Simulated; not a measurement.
# GaN (F-43m): Pt_Ga, q = −1, part 2 of 2

One charge state (−1) of a substitutional impurity in GaN (F-43m), run in a cell of 54 host atoms with 1 Ga taken out and 1 Pt put in.

Plane-wave PAW DFT, r2SCAN; relaxation and single points of a defect supercell at fixed charge in a uniform background.

So far: Starting point; Geometry, r2SCAN.

## 3. Single point

Level of this step: plane-wave PAW DFT, r2SCAN; single point of a charged defect supercell on the structure relaxed with r2SCAN; PAW set soft_1.

This run also reports how far each state near the gap is spread, and the spin density at the nuclei.

qm1_M2.point/input.yaml

```yaml
crystal:
  checkpoint: "../qm1_M2.relax.run"
  host: checkpoint
total_charge: -1
basis:
  ecutwfc: 500
  xc_grid: 2
hamiltonian:
  xc: r2scan
  pseudopotentials: { kind: paw, paw: { folder: soft_1 } }
kpoints:
  mp_grid: { grid: [2, 2, 2], shift: [0.5, 0.5, 0.5] }
magnetization:
  spin_polarized: true
  initial_magnetization: 2
  spin_locking: { lock_magnetization: hard }
scf:
  occupations: { method: fixed }
  max_iter: 60
output:
  forces: true
  eigenvalues: true
  charged_corrections:
    epsilon: 6.0
    static_epsilon: 10.56
    defect_position: [0.333333, 0.666667, 0.666667]
  eigenstates: { localisation: true }
  populations: true
  efg: {}
checkpoint:
  read: "../qm1_M2.relax.run"
  write: "../qm1_M2.point.run"
  compress: false
  write_wavefunctions: false
  write_every: 100000
```

Launch:

```bash
$ dft run input.yaml --threads 4 --pin off --max-ram 15073MiB --backend cpu --events-out ev --progress --plain --runs-dir out
```

Numbers of over 12 decimals in the logs are rounded to 6 here.

What it wrote:

```text
[...]
crystal.checkpoint: the structure is that of <dir>, a `relax` run, at its step 12: its result, under r2scan at a charge of -1 e; 54 atoms read, 0 with a starting moment; crystal.structure_sha256 for this input is
Pt: output.efg is read without spin–orbit coupling, which moves field gradients at and beside such atoms by some per cent and up to a factor of two; PAW files take it under magnetization.noncollinear and magnetization.spin_orbit
[...]
Crystal: 54 atoms, lattice volume = 614.353 Å³
Basis set: ecut = 500 eV, 15593 PW (Γ), exchange–correlation on 144×144×144 points (8 copies of the dense FFT grid, shifted against one another)
Bands: 301, of which v1, the nominal top of the filled ones, is band 246 counted from 1 (245 counted from 0)
Symmetry: 1 space group operations
[...]
k-points: 4 of 8 (time reversal used)
[...]
Stability of the state it starts from, as read at its close in the collinear treatment: not read, because the mixer in use, unlike msr1, does not test its closes by its own steps (another_mixer); its run was given moments
Starting moments: Σ|m| = 2 μB on 54 of 54 sites; this step starts from the density that it was given
[...]
SCF iter   1: F=—  HF=-121493.076544 eV  |F-HF|=—  |Δ(HF+E_count)|=         —  Δρ=9.29e-7 (↑8.09e-7 ↓9.29e-7)  dr2=9.43e-9  dr2_τ=1.26e-10  dr2_m=1.98e-10  M=2.000 μB ∫|m|=2.194 μB  β_m=1.20  ethr=6.06e-12  ⟨swp⟩=3.5  Hψ=5954  notcnv=0
[...]
SCF iter   2: F=-121493.076544 eV  HF=-121493.076544 eV  |F-HF|=6.85e-9  |Δ(HF+E_count)|=   6.77e-9  Δρ=7.09e-7 (↑6.44e-7 ↓7.09e-7)  dr2=6.20e-9  dr2_τ=6.61e-11  dr2_m=4.32e-11  M=2.000 μB ∫|m|=2.194 μB  ethr=1.92e-12  ⟨swp⟩=2.0  Hψ=4408  notcnv=0
SCF 1 converged in 2 iterations: F = -121493.076544 eV  dr2 = 6.20e-9
[...]
this state was not tested for a lower state beside it, because the mixer in use, unlike msr1, does not test its closes by its own steps (another_mixer; see scf.mixing.algorithm and scf.lower_state_search)
SCF converged after 2 iterations
Magnetization: 2.0000 μB (247.0000 up, 245.0000 down)
Absolute magnetization: 2.1979 μB (∫|ρ↑−ρ↓|, with the PAW one-centre terms)
[...]
Per-site moments (μB) at R_I (Å): [(0.00021742, 0.802347), (0.00047144, 0.804190), (0.000187432, 0.802450), [... 51 left out ...]
Free energy (F): -121493.076544 eV
[...]
Internal energy: -121493.076544 eV  (E = F + TS)
E sigma→0 (E₀):  -121493.076544 eV
Fermi energy:    11.399040 (↑ 11.113265, ↓ 11.399040) eV
[...]
--- Forces (eV/Å), atoms counted from 1 ---
  atom   1  Ga     0.00227949    -0.00112313     0.00077605
  atom   2  N     -0.00050084     0.00003112     0.00017849
  [... 15 atoms left out ...]
  atom  18  N      0.00683740    -0.00029280     0.00167011
  [... 2 atoms left out ...]
  atom  21  Ga     0.00089775     0.00139590    -0.00205240
  [... 1 atom left out ...]
  atom  23  Ga     0.00052002    -0.00199999    -0.00164724
  [... 1 atom left out ...]
  atom  25  Ga    -0.00090214    -0.00034125    -0.00116923
  [... 4 atoms left out ...]
  atom  30  N     -0.00931146     0.00232066     0.00893038
  atom  31  Ga     0.00260335    -0.00045836    -0.00339906
  [... 1 atom left out ...]
  atom  33  Ga    -0.00033431    -0.00023472    -0.00109223
  atom  34  N      0.00267583     0.01871676     0.00288143
  atom  35  Pt    -0.00825175    -0.00733245     0.00324943
  atom  36  N     -0.00741447    -0.00362092     0.00901772
  [... 18 atoms left out ...]
  max |Σ_I F_I| component: 3.61e-3 eV/Å
--- PAW observables at the nuclei: V_zz in 10²¹ V/m², potentials from the cell's mean, atoms counted from 1 ---
  [... 34 lines on atoms farther from the defect left out ...]
  atom  18  N  V_zz =    -1.303034   η = 0.0327   by run symmetry: allowed
            electrostatic potential = -518.442878 V   contact ρ = 1412.413683 e/Å³   contact ρ_s (e/Å³): all electrons +0.149099, valence +0.278180
  [... 4 lines on atoms farther from the defect left out ...]
  atom  21  Ga V_zz =    -2.631518   η = 0.2284   by run symmetry: allowed
[...]
atom  23  Ga V_zz =    -2.643486   η = 0.2288   by run symmetry: allowed
[...]
atom  25  Ga V_zz =    -2.632624   η = 0.2283   by run symmetry: allowed
[...]
atom  30  N  V_zz =    +1.057802   η = 0.3181   by run symmetry: allowed
[...]
atom  31  Ga V_zz =    -2.653921   η = 0.2304   by run symmetry: allowed
[...]
atom  33  Ga V_zz =    -2.588452   η = 0.2368   by run symmetry: allowed
[...]
atom  34  N  V_zz =    +1.060543   η = 0.3154   by run symmetry: allowed
[...]
atom  35  Pt V_zz =   -39.542162   η = 0.0155   by run symmetry: allowed
[...]
atom  36  N  V_zz =    +1.120064   η = 0.3190   by run symmetry: allowed
[...]
--- Charged-cell corrections in eV (Makov–Payne, q = -1.000 e, ε = 6.000 of the electrons, 10.560 with the ions) ---
[...]
E_corr1          = +0.407697  (monopole, q²α_M/2εL)
  F Makov-Payne    = n/a  (the rows are of the electrons' constant alone; dft place-levels tells what screens the charge)
[...]
--- Band table (eV; the first three rows and the last of 8) ---
[...]
[... further k-points left out ...]
--- Löwdin populations: 54 sites ---
  site symbol       q [e]    m [muB]
     0     Ga     12.1755     0.0004
     1      N      5.8151     0.0006
  [... 15 atoms left out ...]
    17      N      5.8402     0.1001
  [... 2 atoms left out ...]
    20     Ga     12.1935     0.0016
  [... 1 atom left out ...]
    22     Ga     12.1937     0.0027
  [... 1 atom left out ...]
    24     Ga     12.1935     0.0016
  [... 4 atoms left out ...]
    29      N      5.8102     0.2472
    30     Ga     12.1936     0.0027
  [... 1 atom left out ...]
    32     Ga     12.1932     0.0022
    33      N      5.8101     0.2478
    34     Pt     17.1354     0.9390
    35      N      5.8110     0.2422
  [... 18 atoms left out ...]
  spilling = 0.001951 (of n_electrons = 492.000000)
```

Run time: 2 min. Hardware: 4 threads of Intel Xeon Platinum 8259CL at 2.50GHz (Skylake/Cascade Lake), shared host; peak memory 4.8 GiB.

From eigenstates.tsv, first k-point; energies on the run's zero. The participation number counts the atoms that a state is spread over, of 54; bands count from 0.

| spin | band | energy (eV) | occupation | participation | largest share on | share |
| --- | --- | --- | --- | --- | --- | --- |
| down | 239 | 9.097 | 1.00 | 33.1 | N54 | 0.06 |
| down | 240 | 9.480 | 1.00 | 31.8 | N38 | 0.05 |
| down | 241 | 9.489 | 1.00 | 33.2 | N40 | 0.05 |
| down | 242 | 9.827 | 1.00 | 3.4 | Pt35 | 0.52 |
| down | 243 | 9.862 | 1.00 | 3.6 | Pt35 | 0.51 |
| down | 244 | 11.399 | 1.00 | 4.8 | Pt35 | 0.41 |
| down | 245 | 12.028 | 0.00 | 4.5 | Pt35 | 0.44 |
| down | 246 | 12.244 | 0.00 | 4.1 | Pt35 | 0.45 |
| down | 247 | 12.622 | 0.00 | 50.1 | Pt35 | 0.05 |
| down | 248 | 14.322 | 0.00 | 51.9 | Ga11 | 0.02 |
| down | 249 | 14.418 | 0.00 | 48.5 | Ga9 | 0.03 |
| up | 241 | 9.448 | 1.00 | 31.4 | Pt35 | 0.05 |
| up | 242 | 9.592 | 1.00 | 4.7 | Pt35 | 0.44 |
| up | 243 | 9.635 | 1.00 | 5.1 | Pt35 | 0.41 |
| up | 244 | 10.776 | 1.00 | 4.5 | Pt35 | 0.40 |
| up | 245 | 11.025 | 1.00 | 5.2 | Pt35 | 0.36 |
| up | 246 | 11.113 | 1.00 | 5.5 | Pt35 | 0.37 |
| up | 247 | 12.564 | 0.00 | 52.5 | Pt35 | 0.03 |
| up | 248 | 14.281 | 0.00 | 52.7 | N36 | 0.03 |
| up | 249 | 14.365 | 0.00 | 48.9 | Pt35 | 0.03 |
| up | 250 | 14.446 | 0.00 | 48.9 | Ga9 | 0.03 |
| up | 251 | 14.448 | 0.00 | 48.8 | Ga27 | 0.03 |

Under r2SCAN at the first k-point of a 2×2×2 shifted mesh, the highest filled state is spin down, spread over 5 of 54 atoms, and the lowest empty one, 0.63 eV above it, is spin down, spread over 4 of 54 atoms.

Löwdin populations of the atoms near the centre, and their excess over far atoms of the same element, which can also hold differences between inequivalent host sites (the log counts sites from 0):

| atom | distance from the centre (Å) | electrons | excess |
| --- | --- | --- | --- |
| Pt35 | 0.29 | 17.135 | - |
| N36 | 2.06 | 5.811 | -0.007 |
| N34 | 2.06 | 5.810 | -0.008 |
| N30 | 2.07 | 5.810 | -0.008 |
| N18 | 2.33 | 5.840 | 0.022 |
| Ga23 | 3.16 | 12.194 | 0.017 |
| Ga31 | 3.16 | 12.194 | 0.017 |
| Ga21 | 3.16 | 12.193 | 0.017 |

The largest moments in the atoms' spheres: Pt35 0.69, N34 0.16, N30 0.16, N36 0.16, N18 0.09, N20 0.02 μB.

Contact couplings A = (2/3) μ0 ge μB gN μN ρs / (2S h), for each element's most abundant magnetic isotope:

| atom | isotope | distance from the centre (Å) | contact spin density (e/Å³) | A (MHz) |
| --- | --- | --- | --- | --- |
| Pt35 | 195Pt | 0.29 | -4.81 | -348.0 |
| Ga51 | 69Ga | 3.18 | -0.267 | -21.3 |
| Ga47 | 69Ga | 3.18 | -0.267 | -21.3 |
| N34 | 14N | 2.06 | 0.739 | 17.7 |
| N30 | 14N | 2.07 | 0.737 | 17.6 |
| N36 | 14N | 2.06 | 0.735 | 17.6 |
| Ga21 | 69Ga | 3.16 | -0.219 | -17.4 |
| Ga25 | 69Ga | 3.17 | -0.219 | -17.4 |
| Ga53 | 69Ga | 3.18 | -0.214 | -17.1 |
| Ga31 | 69Ga | 3.16 | -0.203 | -16.2 |

From the caveats of place-levels on the r2SCAN run of this state at a 2×2×2 shifted mesh, each cut to its opening words:

- charge −1 (2 μB): its alignment with the host at atomic sites is doubtful: the mean over the far sites moves by +0.1896 eV from their farther parts to their nearer, more than [...]
- charge −1 (2 μB): flagged: stability check not made

## 4. Summary of results

| Property | Result |
| --- | --- |
| charge | −1 |
| total moment | 2.00 μB, locked in the input |
| energy gained in the first finished relaxation of this state as set up | 2.81 eV, from the randomly displaced start |
| largest displacement from the ideal sites | 0.38 Å |
| neighbours of Pt35 | N 2.03, N 2.18, N 2.18, N 2.18, Ga 2.98, Ga 2.99, Ga 2.99 Å |
| correction by place-levels, image charge and alignment (r2SCAN) | -0.08 eV |
| move of Pt35 off its site | 0.29 Å |
| highest filled state at the first k-point | spin down, spread over 5 of 54 atoms |
| lowest empty state at the first k-point | 0.63 eV above it, spin down, spread over 4 of 54 atoms |
| largest moment in an atom's sphere | 0.69 μB on Pt35 |
| largest contact hyperfine coupling | -348 MHz (195Pt, Pt35) |

At charge −1 the cell relaxes by 2.81 eV from its start (a figure that depends in part on that start) in its first finished relaxation; after the last one (r2SCAN) atoms stand up to 0.38 Å from the ideal sites; at the first k-point the highest filled state is spread over 5 of 54 atoms and the lowest empty one lies 0.63 eV above it. place-levels (r2SCAN) holds charge −1 at 2 μB (lowest) and 0 μB (0.25 eV over the lowest), and puts (0/−1) at 1.75 eV above the valence top, with a gap of 2.17 eV. The energy fell by 2.809 eV from the randomly displaced start; against the sites as typed, N18 ends farthest off, by 0.38 Å, once the mean shift is taken out. Against a neutral run at the same places, place-levels reads the difference in charge as narrow (1.26 Å where it is widest against the cell, wide from 1.35 Å); the carrier so read can be that of either run. Keep in mind: r2SCAN makes the gap too small and tends to spread out bound carriers; spin–orbit coupling, which can matter with heavy atoms, is left out.

[Logs are printed without paths, hosts, clocks, repeated set-up lines and the standing remarks that a program may print on its own settings, such as how far it seeks lower states.]

[Hosts, paths, dates, database ids (printed as entryN), source tags and the programs' standing remarks are cut or masked in the printed files.]

[A defect's name tells the site on which it was built; relaxed atoms can leave that site.]

[For some hosts the program warned that the k-mesh of the response run may be too coarse for force constants and the static dielectric constant; such warnings are not shown here.]
